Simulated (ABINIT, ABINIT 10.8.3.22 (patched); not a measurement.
## How the form of the self-energy moves the gap of MgS (Niningerite)

How much does the gap of MgS (Niningerite) depend on the approximation to the self-energy?

Method: PBE and many-body steps on it, plane waves, in ABINIT 10.8.3.22 (patched build).

This is a report of a sequence of runs, with most program output left out.

### 1. Starting point

The structure is cubic, space group Fm-3m (No. 225). The conventional cell has a = 5.203 Å, b = 5.203 Å, c = 5.203 Å, α = 90.00°, β = 90.00°, γ = 90.00°. Mg has 6 S at 2.60 Å nearest. S has 6 Mg at 2.60 Å nearest. Farther neighbours and most contacts between anions are not listed.

Structure file:

```cif
data_structure
_symmetry_space_group_name_H-M 'Fm-3m'
_symmetry_Int_Tables_number 225
_cell_length_a 5.2033
_cell_length_b 5.2033
_cell_length_c 5.2033
_cell_angle_alpha 90.000
_cell_angle_beta 90.000
_cell_angle_gamma 90.000
_cell_volume 140.88
loop_
_atom_site_label
_atom_site_type_symbol
_atom_site_symmetry_multiplicity
_atom_site_Wyckoff_symbol
_atom_site_fract_x
_atom_site_fract_y
_atom_site_fract_z
_atom_site_occupancy
Mg1 Mg 4 a 0.00000 0.00000 0.00000 1
S1 S 4 b 0.50000 0.00000 0.00000 1
```

The cell and positions come from the Crystallography Open Database and are kept as given unless a step says otherwise.

### 2. Empty states on the mesh, 4×4×4 mesh, 60 bands

This step: ABINIT 10.8.3.22 (patched build); DFT, PBE, plane waves, norm-conserving pseudopotentials.

The sums over transitions need many empty states on a uniform mesh; this step solves for them.

run.abi

```
acell 3*1.0 Angstrom
rprim 
  0.000000000000 2.601650000000 2.601650000000
  2.601650000000 0.000000000000 2.601650000000
  2.601650000000 2.601650000000 0.000000000000
ntypat 2
znucl 12 16
natom 2
typat 1 2
xred 
  0.000000000000 0.000000000000 0.000000000000
  0.500000000000 0.500000000000 0.500000000000
pp_dirpath "pseudos"
pseudos "Mg.upf, S.upf"
ecut 38
ngkpt 4 4 4
nshiftk 1
shiftk 0 0 0
kptopt 1
chksymbreak 0
iscf -2
irdden 1
istwfk *1
nband 60
nbdbuf 4
tolwfr 1e-09
nstep 60
prtvol 0
indata_prefix "in"
outdata_prefix "out"
tmpdata_prefix "tmp"
```

The run is started by

```sh
$ abinit run.abi > log
```

It took 23 s on 1 MPI rank of Arm Neoverse V1, shared host; peak memory 0.08 GiB.

This step gave:

| Item | Value |
| --- | --- |
| gap | 2.783 eV |
| k of the valence top | 0, 0, 0 |
| k of the conduction bottom | 0.5, 0.5, 0 |
| least direct gap | 3.711 eV |
| k points computed | 8 |
| lowest point of the top converged band, above the valence top | 55.6946 eV |

On this mesh the gap is 2.783 eV.

The density comes from a self-consistent run that is not shown.

### 3. Screening, 4×4×4 mesh, 56 bands, screening to 152.4 eV

The RPA dielectric matrix is built and inverted for each q.

This step: RPA screening on PBE, plane waves, norm-conserving pseudopotentials.

run.abi, as its differences from that of step 2:

```diff
@@ -20,10 +20,11 @@
 chksymbreak 0
-iscf -2
-irdden 1
 istwfk *1
-nband 60
-nbdbuf 4
-tolwfr 1e-09
-nstep 60
-prtvol 0
+occopt 1
+irdwfk 1
+optdriver 3
+nband 56
+ecuteps 5.6
+inclvkb 2
+awtr 1
+symchi 1
 indata_prefix "in"
```

The run is started by

```sh
$ abinit run.abi > log
```

Elapsed: 25 s, on 1 MPI rank; peak memory 0.22 GiB.

Numbers from this step:

```yaml
eps_infinity_with_local_fields_on_this_mesh_along_the_program_s_q_direction: 6.085
the_same_without_local_fields: 7.037
plasma_frequency: 25.03 eV
plane_waves_in_the_screening_matrix: 169
```

Local fields lower ε∞ by 14 %. On a Γ-centred mesh this coarse the value itself is usually too large, while a short band sum pulls it down.

### 4. G0W0, Godby-Needs plasmon pole

The self-energy is evaluated for the states that the input lists, and the levels follow from it, in one-shot runs by the linearised quasiparticle equation.

This step: G0W0 on PBE, plane waves, norm-conserving pseudopotentials.

run.abi, as its differences from that of step 3:

```diff
@@ -23,8 +23,17 @@
 irdwfk 1
-optdriver 3
+optdriver 4
 nband 56
+gwcalctyp 0
+ecutsigx 38
+symsigma 1
+nkptgw 2
+kptgw 
+  0.0000000000 0.0000000000 0.0000000000
+  0.5000000000 0.5000000000 0.0000000000
+bdgw 
+  6 12
+  7 10
 ecuteps 5.6
-inclvkb 2
-awtr 1
-symchi 1
+irdscr 1
+ppmodel 1
 indata_prefix "in"
```

The run is started by

```sh
$ abinit run.abi > log
```

The job ended after 12 s (1 MPI rank; peak memory 0.24 GiB).

This step gave:

| Property | Result |
| --- | --- |
| G0W0 gap on the points computed | 4.24 eV |
| starting gap on the mesh | 2.783 eV |
| k of the valence top | 0, 0, 0 |
| k of the conduction bottom | 0.5, 0.5, 0 |
| Z at the valence top | 0.785 |
| Z at the conduction bottom | 0.82 |
| least direct G0W0 gap on the computed points | 5.137 eV |

The gap on the mesh goes from 2.78 eV to 4.24 eV, a correction of +1.46 eV.

### 5. G0W0, Hybertsen-Louie plasmon pole

run.abi, as its differences from that of step 4:

```diff
@@ -37,3 +37,3 @@
 irdscr 1
-ppmodel 1
+ppmodel 2
 indata_prefix "in"
```

The run is started by

```sh
$ abinit run.abi > log
```

It took 11 s on 1 MPI rank; peak memory 0.24 GiB.

This step gave:

```
G0W0 gap on the points computed              : 3.765 eV
starting gap on the mesh                     : 2.783 eV
k of the valence top                         : 0, 0, 0
k of the conduction bottom                   : 0.5, 0.5, 0
Z at the valence top                         : 0.852
Z at the conduction bottom                   : 0.86
least direct G0W0 gap on the computed points : 4.907 eV
```

Against G0W0 in ABINIT (4×4×4 mesh, 56 bands, screening to 152.4 eV, Godby-Needs plasmon pole), the gap moves by −0.475 eV.

### 6. G0W0, von der Linden-Horsch plasmon pole

run.abi, as its differences from that of step 5:

```diff
@@ -37,3 +37,3 @@
 irdscr 1
-ppmodel 2
+ppmodel 3
 indata_prefix "in"
```

The run is started by

```sh
$ abinit run.abi > log
```

The job ended after 5.8 s (1 MPI rank; peak memory 0.24 GiB).

This step gave:

```
G0W0 gap on the points computed              : 4.284 eV
starting gap on the mesh                     : 2.783 eV
k of the valence top                         : 0, 0, 0
k of the conduction bottom                   : 0.5, 0.5, 0
least direct G0W0 gap on the computed points : 5.198 eV
```

Against G0W0 in ABINIT (4×4×4 mesh, 56 bands, screening to 152.4 eV, Godby-Needs plasmon pole), the gap moves by +0.044 eV.

### 7. G0W0, Engel-Farid plasmon pole

run.abi, as its differences from that of step 6:

```diff
@@ -37,3 +37,3 @@
 irdscr 1
-ppmodel 3
+ppmodel 4
 indata_prefix "in"
```

The run is started by

```sh
$ abinit run.abi > log
```

Elapsed: 5.8 s, on 1 MPI rank; peak memory 0.24 GiB.

This step gave:

| Quantity | Value |
| --- | --- |
| G0W0 gap on the points computed | 4.305 eV |
| starting gap on the mesh | 2.783 eV |
| k of the valence top | 0, 0, 0 |
| k of the conduction bottom | 0.5, 0.5, 0 |
| least direct G0W0 gap on the computed points | 5.171 eV |

Against G0W0 in ABINIT (4×4×4 mesh, 56 bands, screening to 152.4 eV, Godby-Needs plasmon pole), the gap moves by +0.065 eV.

### 8. One-shot SEX

This step: one-shot SEX on PBE, plane waves, norm-conserving pseudopotentials.

run.abi, as its differences from that of step 7:

```diff
@@ -25,3 +25,3 @@
 nband 56
-gwcalctyp 0
+gwcalctyp 6
 ecutsigx 38
@@ -37,3 +37,2 @@
 irdscr 1
-ppmodel 4
 indata_prefix "in"
```

The run is started by

```sh
$ abinit run.abi > log
```

Wall time 2.9 s (1 MPI rank); peak memory 0.19 GiB.

Numbers from this step:

* quasiparticle gap on the points computed: 2.681 eV
* starting gap on the mesh: 2.783 eV
* k of the valence top: 0, 0, 0
* k of the conduction bottom: 0.5, 0.5, 0
* least direct quasiparticle gap on the computed points: 4.245 eV

Against G0W0 in ABINIT (4×4×4 mesh, 56 bands, screening to 152.4 eV, Godby-Needs plasmon pole), the gap moves by −1.559 eV.

### 9. One-shot COHSEX

This step: one-shot COHSEX on PBE, plane waves, norm-conserving pseudopotentials.

run.abi, as its differences from that of step 8:

```diff
@@ -25,3 +25,3 @@
 nband 56
-gwcalctyp 6
+gwcalctyp 7
 ecutsigx 38
```

The run is started by

```sh
$ abinit run.abi > log
```

The job ended after 3 s (1 MPI rank; peak memory 0.19 GiB).

Numbers from this step:

| Property | Result |
| --- | --- |
| quasiparticle gap on the points computed | 5.372 eV |
| starting gap on the mesh | 2.783 eV |
| k of the valence top | 0, 0, 0 |
| k of the conduction bottom | 0.5, 0.5, 0 |
| least direct quasiparticle gap on the computed points | 6.127 eV |

Against G0W0 in ABINIT (4×4×4 mesh, 56 bands, screening to 152.4 eV, Godby-Needs plasmon pole), the gap moves by +1.132 eV.

### 10. One-shot Hartree-Fock

This step: one-shot Hartree-Fock on PBE, plane waves, norm-conserving pseudopotentials.

run.abi, as its differences from that of step 9:

```diff
@@ -24,4 +24,4 @@
 optdriver 4
-nband 56
-gwcalctyp 7
+nband 12
+gwcalctyp 5
 ecutsigx 38
@@ -35,4 +35,4 @@
   7 10
-ecuteps 5.6
-irdscr 1
+ixc_sigma 40
+fftgw 31
 indata_prefix "in"
```

The run is started by

```sh
$ abinit run.abi > log
```

It took 2.6 s on 1 MPI rank; peak memory 0.17 GiB.

Numbers from this step:

```yaml
quasiparticle_gap_on_the_points_computed: 10.14 eV
starting_gap_on_the_mesh: 2.783 eV
k_of_the_valence_top: 0, 0, 0
k_of_the_conduction_bottom: 0.5, 0.5, 0
least_direct_quasiparticle_gap_on_the_computed_points: 11.44 eV
```

Against G0W0 in ABINIT (4×4×4 mesh, 56 bands, screening to 152.4 eV, Godby-Needs plasmon pole), the gap moves by +5.901 eV.

### 11. Screening, 4×4×4 mesh, 56 bands, screening to 152.4 eV

This step: RPA screening on PBE, plane waves, norm-conserving pseudopotentials.

run.abi, as its differences from that of step 10:

```diff
@@ -23,16 +23,14 @@
 irdwfk 1
-optdriver 4
-nband 12
-gwcalctyp 5
-ecutsigx 38
-symsigma 1
-nkptgw 2
-kptgw 
-  0.0000000000 0.0000000000 0.0000000000
-  0.5000000000 0.5000000000 0.0000000000
-bdgw 
-  6 12
-  7 10
-ixc_sigma 40
-fftgw 31
+optdriver 3
+nband 56
+ecuteps 5.6
+inclvkb 2
+awtr 1
+symchi 1
+gwcalctyp 2
+nfreqre 16
+freqremax 40 eV
+nfreqim 8
+spmeth 1
+nomegasf 120
 indata_prefix "in"
```

The run is started by

```sh
$ abinit run.abi > log
```

It took 41 s on 1 MPI rank; peak memory 0.29 GiB.

Numbers from this step:

| Item | Value |
| --- | --- |
| ε∞ with local fields, on this mesh, along the program's q direction | 6.153 |
| the same without local fields | 7.122 |
| plasma frequency | 25.03 eV |
| plane waves in the screening matrix | 169 |

### 12. G0W0, contour deformation

This step: G0W0 on PBE, plane waves, norm-conserving pseudopotentials.

run.abi, as its differences from that of step 11:

```diff
@@ -23,14 +23,16 @@
 irdwfk 1
-optdriver 3
+optdriver 4
 nband 56
+gwcalctyp 2
+ecutsigx 38
+symsigma 1
+nkptgw 2
+kptgw 
+  0.0000000000 0.0000000000 0.0000000000
+  0.5000000000 0.5000000000 0.0000000000
+bdgw 
+  6 12
+  7 10
 ecuteps 5.6
-inclvkb 2
-awtr 1
-symchi 1
-gwcalctyp 2
-nfreqre 16
-freqremax 40 eV
-nfreqim 8
-spmeth 1
-nomegasf 120
+irdscr 1
 indata_prefix "in"
```

The run is started by

```sh
$ abinit run.abi > log
```

Wall time 8 s (1 MPI rank); peak memory 0.33 GiB.

Numbers from this step:

```yaml
g0w0_gap_on_the_points_computed: 4.242 eV
starting_gap_on_the_mesh: 2.783 eV
k_of_the_valence_top: 0, 0, 0
k_of_the_conduction_bottom: 0.5, 0.5, 0
least_direct_g0w0_gap_on_the_computed_points: 5.129 eV
```

Against G0W0 in ABINIT (4×4×4 mesh, 56 bands, screening to 152.4 eV, Godby-Needs plasmon pole), the gap moves by +0.002 eV.

### 13. Screening, 4×4×4 mesh, 56 bands, screening to 152.4 eV

This step: RPA screening on PBE, plane waves, norm-conserving pseudopotentials.

run.abi, as its differences from that of step 12:

```diff
@@ -23,16 +23,11 @@
 irdwfk 1
-optdriver 4
+optdriver 3
 nband 56
-gwcalctyp 2
-ecutsigx 38
-symsigma 1
-nkptgw 2
-kptgw 
-  0.0000000000 0.0000000000 0.0000000000
-  0.5000000000 0.5000000000 0.0000000000
-bdgw 
-  6 12
-  7 10
 ecuteps 5.6
-irdscr 1
+inclvkb 2
+awtr 1
+symchi 1
+gwcalctyp 1
+nfreqre 0
+nfreqim 16
 indata_prefix "in"
```

The run is started by

```sh
$ abinit run.abi > log
```

The job ended after 63 s (1 MPI rank; peak memory 0.23 GiB).

This step gave:

* ε∞ with local fields, on this mesh, along the program's q direction: 6.085
* the same without local fields: 7.037
* plasma frequency: 25.03 eV
* plane waves in the screening matrix: 169

### 14. G0W0, analytic continuation

This step: G0W0 on PBE, plane waves, norm-conserving pseudopotentials.

run.abi, as its differences from that of step 13:

```diff
@@ -23,11 +23,18 @@
 irdwfk 1
-optdriver 3
+optdriver 4
 nband 56
+gwcalctyp 1
+ecutsigx 38
+symsigma 1
+nkptgw 2
+kptgw 
+  0.0000000000 0.0000000000 0.0000000000
+  0.5000000000 0.5000000000 0.0000000000
+bdgw 
+  6 12
+  7 10
 ecuteps 5.6
-inclvkb 2
-awtr 1
-symchi 1
-gwcalctyp 1
-nfreqre 0
-nfreqim 16
+irdscr 1
+nomegasi 12
+omegasimax 25 eV
 indata_prefix "in"
```

The run is started by

```sh
$ abinit run.abi > log
```

It took 12 s on 1 MPI rank; peak memory 0.3 GiB.

Numbers from this step:

```
G0W0 gap on the points computed              : 4.251 eV
starting gap on the mesh                     : 2.783 eV
k of the valence top                         : 0, 0, 0
k of the conduction bottom                   : 0.5, 0.5, 0
least direct G0W0 gap on the computed points : 5.114 eV
```

Against G0W0 in ABINIT (4×4×4 mesh, 56 bands, screening to 152.4 eV, Godby-Needs plasmon pole), the gap moves by +0.011 eV.

### 15. The runs together

Times are wall times on 1 MPI rank of Arm Neoverse V1, shared host, good to a factor of about two. A run's time includes the screening step that it read.

| run | mesh | bands | screening cutoff (eV) | DFT gap (eV) | gap on the mesh (eV) | direct (eV) | ε∞ used | time |
| --- | --- | --- | --- | --- | --- | --- | --- | --- |
| G0W0, Godby-Needs plasmon pole | 4×4×4 | 56 | 152.4 | 2.783 | 4.240 | 5.137 | 6.09 | 36 s |
| G0W0, Hybertsen-Louie plasmon pole | 4×4×4 | 56 | 152.4 | 2.783 | 3.765 | 4.907 | 6.09 | 36 s |
| G0W0, von der Linden-Horsch plasmon pole | 4×4×4 | 56 | 152.4 | 2.783 | 4.284 | 5.198 | 6.09 | 30 s |
| G0W0, Engel-Farid plasmon pole | 4×4×4 | 56 | 152.4 | 2.783 | 4.305 | 5.171 | 6.09 | 30 s |
| one-shot SEX | 4×4×4 | 56 | 152.4 | 2.783 | 2.681 | 4.245 | 6.09 | 28 s |
| one-shot COHSEX | 4×4×4 | 56 | 152.4 | 2.783 | 5.372 | 6.127 | 6.09 | 28 s |
| one-shot Hartree-Fock | 4×4×4 | - | - | 2.783 | 10.141 | 11.444 | - | 2.6 s |
| G0W0, contour deformation | 4×4×4 | 56 | 152.4 | 2.783 | 4.242 | 5.129 | 6.15 | 49 s |
| G0W0, analytic continuation | 4×4×4 | 56 | 152.4 | 2.783 | 4.251 | 5.114 | 6.09 | 75 s |

### 16. What came out

- G0W0, Godby-Needs plasmon pole: 4.240 eV
- G0W0, Hybertsen-Louie plasmon pole: 3.765 eV
- G0W0, von der Linden-Horsch plasmon pole: 4.284 eV
- G0W0, Engel-Farid plasmon pole: 4.305 eV
- one-shot SEX: 2.681 eV
- one-shot COHSEX: 5.372 eV
- one-shot Hartree-Fock: 10.141 eV
- G0W0, contour deformation: 4.242 eV
- G0W0, analytic continuation: 4.251 eV
- known limits: not at the basis limit; coarse k mesh

**Reading.** G0W0, Hybertsen-Louie plasmon pole: −0.475 eV against G0W0, Godby-Needs plasmon pole. G0W0, von der Linden-Horsch plasmon pole: +0.044 eV against G0W0, Godby-Needs plasmon pole. G0W0, Engel-Farid plasmon pole: +0.065 eV against G0W0, Godby-Needs plasmon pole. One-shot SEX: −1.559 eV against G0W0, Godby-Needs plasmon pole. One-shot COHSEX: +1.132 eV against G0W0, Godby-Needs plasmon pole. One-shot Hartree-Fock: +5.901 eV against G0W0, Godby-Needs plasmon pole. G0W0, contour deformation: +0.002 eV against G0W0, Godby-Needs plasmon pole. G0W0, analytic continuation: +0.011 eV against G0W0, Godby-Needs plasmon pole. Bare exchange alone opens the gap to 10.14 eV; against G0W0, correlation takes back 5.90 eV. Static COHSEX lies above G0W0: it lacks the factor Z and overstates the Coulomb hole of the filled states. Bands and cutoff are finite, so the gap is not at the basis limit. The miss can reach some tenths of an eV and take either sign; the mesh is an error of its own. In the G0W0 runs levels were corrected at 2 k points alone, so a gap called «on the mesh» is the least over those, and an edge elsewhere would be missed. The 4×4×4 mesh is coarse for this cell, which bears on the long-range parts of exchange and screening.

[Paths, hosts, dates, memory and timing lines, banners, echoed tables and standing remarks are left out of the program output.]

[Logs are printed without paths, hosts, clocks, repeated set-up lines and the standing remarks that a program may print on its own settings, such as how far it seeks lower states.]

[Runs of the session that timed out or met a known fault of the program may be left out.]

[Hosts, paths, dates, database ids (printed as entryN), source tags and the programs' standing remarks are cut or masked in the printed files.]

[G0W0 gaps are taken among the corrected bands and points alone; a level outside them can change the order at an edge.]

[Where the unnamed code stands beside ABINIT at settings called matched, ABINIT's density can come from a denser mesh and the files from another edition; pairs whose starting gaps differed by over 0.03 eV were left out, so agreement reads better than it is.]
